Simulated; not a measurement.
# Meshes and cutoff for the phonons of LuN (Fm-3m), part 2 of 2

Wanted: convergence of the phonons of LuN (Fm-3m) against cost.

DFT PBEsol, scalar-relativistic, plane waves, PAW; PAW set soft_1.

So far. Step 10 (Another k mesh, q mesh 2×2×2): The highest optical mode at the zone centre (no LO-TO term) is 235.3 cm⁻¹, +0.0 cm⁻¹ against the base run. Step 11 (Another k mesh, k-mesh 24×24×24, q mesh 2×2×2): The highest optical mode at the zone centre (no LO-TO term) is 232.1 cm⁻¹, -3.2 cm⁻¹ against the base run. The relaxed cell has a = 4.702 Å (conventional setting).

## Step 16: Another cutoff, cutoff 360 eV, q mesh 2×2×2

The cutoff is set to 360 eV on a small fixed q mesh.

The input, input.yaml:

```yaml
crystal:
  lattice:
    - [0.0, 2.3508731303, 2.3508731303]
    - [2.3508731303, 0.0, 2.3508731303]
    - [2.3508731303, 2.3508731303, 0.0]
  atoms:
    - { symbol: Lu, position: [0.0, 0.0, 0.0] }
    - { symbol: "N", position: [0.5, 0.5, 0.5] }
kpoints:
  mp_grid: { grid: [16, 16, 16] }
hamiltonian:
  xc: pbesol
  pseudopotentials: { kind: paw, paw: { folder: soft_1 }, xc_functional: pbe }
scf:
  occupations: { method: methfessel_paxton, width: 0.2 }
output:
  eigenvalues: true
phonons:
  method: dfpt
  qmesh: [2, 2, 2]
  temperatures: { t_max: 1000, t_step: 50 }
  qpath:
    path:
      - [[0.0, 0.0, 0.0], [0.5, 0.0, 0.5], [0.625, 0.25, 0.625]]
      - [[0.375, 0.375, 0.75], [0.0, 0.0, 0.0], [0.5, 0.5, 0.5], [0.5, 0.25, 0.75], [0.5, 0.0, 0.5]]
    npoints: 10
basis:
  ecutwfc: 360
```

Run with:

```sh
$ dft run input.yaml --threads 4 --pin off --max-ram 10240MiB --backend cpu --events-out ev --progress --plain --runs-dir out
```

Run time: 56 s. Hardware: 4 threads of Arm Neoverse V2, shared host; peak memory 1.5 GiB; 3.6 min of CPU time.

The highest optical mode at the zone centre (no LO-TO term) is 231.7 cm⁻¹, -3.6 cm⁻¹ against the base run.

## Step 17: Another cutoff, cutoff 550 eV, q mesh 2×2×2

The cutoff is set to 550 eV on a small fixed q mesh.

input.yaml, as its differences from that of step 16:

```diff
@@ -27,2 +27,2 @@
 basis:
-  ecutwfc: 360
+  ecutwfc: 550
```

It took 94 s on 4 threads; peak memory 2.1 GiB.

The highest optical mode at the zone centre (no LO-TO term) is 234.2 cm⁻¹, -1.1 cm⁻¹ against the base run.

## Step 18: Cost and result by level

Times are for 4 threads of Arm Neoverse V2, shared host. The series side by side:

```
no.         run  sum-rule residual before enforcement (eV/Å²)  zero point energy (eV/cell)  highest frequency on the path or at a solved wavevector (cm⁻¹)  mean frequency (cm⁻¹)  Debye temperature (second moment) (K)     time  memory (GiB)
  1  dispersion                                       6.52e-5                       0.1082                                                           600.8                  290.9                                    620  7.1 min           5.2
  2    q series                                       6.52e-5                       0.1039                                                           586.3                  279.3                                    589     60 s           1.7
  3    q series                                       6.30e-5                       0.1072                                                           645.3                  288.3                                    615  4.4 min           4.0
  4  cut series                                       1.34e-5                       0.1033                                                           583.5                  277.8                                    586     56 s           1.5
  5  cut series                                       1.74e-4                       0.1037                                                           585.8                  278.9                                    588     94 s           2.1
```

The runs together. Phonon density of states against wavenumber; read off at these points; values in 1/cm⁻¹/cell:

```
wavenumber (cm⁻¹)  dispersion  q series (2)  q series (3)  cut series (4)  cut series (5)
             25.0      2.4e-4        2.1e-4        4.5e-4          2.1e-4          2.1e-4
             50.0     0.00152       0.00133       0.00212         0.00134         0.00133
             75.0     0.00598       0.00573       0.00615         0.00583         0.00579
            100.0      0.0203        0.0221        0.0184          0.0226          0.0223
            125.0      0.0417        0.0380        0.0460          0.0374          0.0378
            150.0      0.0181        0.0186        0.0163          0.0185          0.0185
            175.0      0.0264        0.0274        0.0241          0.0280          0.0276
            200.0      0.0120        0.0116        0.0126          0.0114          0.0116
            225.0     0.00104       0.00134       0.00387         0.00123         0.00131
            250.0      3.0e-4        5.8e-4        6.4e-4          6.6e-4          6.1e-4
            275.0      7.4e-4       0.00124       0.00136         0.00133         0.00127
            300.0     0.00144       0.00208       0.00236         0.00219         0.00212
            325.0     0.00553       0.00426       0.00442         0.00521         0.00451
            350.0     0.00853        0.0142       0.00995          0.0149          0.0145
            375.0      0.0109        0.0240        0.0119          0.0254          0.0245
            400.0      0.0151        0.0154        0.0153          0.0148          0.0152
            425.0      0.0291        0.0139        0.0282          0.0145          0.0141
            437.5      0.0320        0.0146        0.0338          0.0142          0.0144
            450.0     0.00908        0.0113       0.00447         0.00994          0.0109
            475.0     0.00411       0.00774       0.00420         0.00966         0.00806
            500.0     0.00593        0.0119       0.00613          0.0110          0.0117
            525.0     0.00791       0.00540       0.00893         0.00507         0.00532
            550.0      0.0129       0.00319       0.00813         0.00298         0.00314
            575.0     0.00742       0.00144       0.00546         0.00120         0.00139
            600.0      6.8e-4             -       0.00296               -               -
```

The runs together, line C_V. Table of C_V by temperature; values in J/mol-atom/K:

```
temperature (K)  dispersion  q series (2)  q series (3)  cut series (4)  cut series (5)
              0           0             0             0               0               0
             50        4.25          4.25          4.31            4.27            4.26
            100        10.1          10.3          10.2            10.3            10.3
            150        14.2          14.6          14.3            14.7            14.6
            200        17.2          17.6          17.3            17.7            17.6
            250        19.3          19.6          19.3            19.7            19.6
            300        20.7          21.0          20.7            21.0            21.0
            350        21.6          21.9          21.7            21.9            21.9
            400        22.3          22.5          22.3            22.5            22.5
            450        22.8          23.0          22.8            23.0            23.0
            500        23.2          23.3          23.2            23.3            23.3
            550        23.5          23.6          23.5            23.6            23.6
            600        23.7          23.8          23.7            23.8            23.8
            650        23.9          24.0          23.9            24.0            24.0
            700        24.0          24.1          24.0            24.1            24.1
            750        24.1          24.2          24.1            24.2            24.2
            800        24.2          24.3          24.2            24.3            24.3
            850        24.3          24.4          24.3            24.4            24.4
            900        24.4          24.4          24.4            24.4            24.4
            950        24.4          24.5          24.4            24.5            24.5
           1000        24.5          24.5          24.5            24.5            24.5
```

## Step 19: What came out

```
mean frequency, q mesh 2×2×2                                             : 279 cm⁻¹
mean frequency, q mesh 3×3×3                                             : 288 cm⁻¹
highest optical mode at the zone centre (no LO-TO term), k-mesh 6×6×6    : 246 cm⁻¹
highest optical mode at the zone centre (no LO-TO term), k-mesh 8×8×8    : 230 cm⁻¹
highest optical mode at the zone centre (no LO-TO term), k-mesh 12×12×12 : 242 cm⁻¹
highest optical mode at the zone centre (no LO-TO term), k-mesh 16×16×16 : 235 cm⁻¹
highest optical mode at the zone centre (no LO-TO term), k-mesh 24×24×24 : 232 cm⁻¹
highest optical mode at the zone centre (no LO-TO term), cutoff 170 eV   : 170 cm⁻¹
highest optical mode at the zone centre (no LO-TO term), cutoff 230 eV   : 189 cm⁻¹
highest optical mode at the zone centre (no LO-TO term), cutoff 290 eV   : 237 cm⁻¹
highest optical mode at the zone centre (no LO-TO term), cutoff 360 eV   : 232 cm⁻¹
highest optical mode at the zone centre (no LO-TO term), cutoff 550 eV   : 234 cm⁻¹
```

In words: Over the whole q mesh series, coarse runs included, the mean frequency runs from 279.3 to 290.9 cm⁻¹; from 3×3×3 on it stays within 2.6 cm⁻¹ of the finest run (4×4×4), against a tolerance of 2.9. The k mesh changes along this series too, so part of the change is its. Over the whole k mesh series, coarse runs included, the lowest mode on the q mesh (acoustic modes at Γ apart) runs from 107.0 to 107.8 cm⁻¹; from 16×16×16 on all solved modes stay within 4.9 cm⁻¹ of the finest run (24×24×24), against a tolerance of 5.9. Over the whole cutoff series, coarse runs included, the lowest mode on the q mesh (acoustic modes at Γ apart) runs from 74.0 to 109.0 cm⁻¹; from 360 eV on all solved modes stay within 2.4 cm⁻¹ of the finest run (550 eV), against a tolerance of 5.9. All runs share the cell relaxed at the base settings, which is not exactly at rest under another k mesh or cutoff. With no gap, or one that is small against the smearing, the frequencies hang on the k mesh and the smearing, most of all near Kohn anomalies. Spin-orbit coupling is left out, which can matter for the heavy elements here. The PAW files were made for PBE and serve the other functionals too. A phonon run warned that its eigensolver left some bands unconverged in a pass. These are harmonic frequencies at zero temperature: anharmonic shifts, linewidths and thermal expansion are left out.

[Logs are printed without paths, hosts, clocks, repeated set-up lines and the standing remarks that a program may print on its own settings, such as how far it seeks lower states.]

[Hosts, paths, dates, database ids (printed as entryN), source tags and the programs' standing remarks are cut or masked in the printed files.]
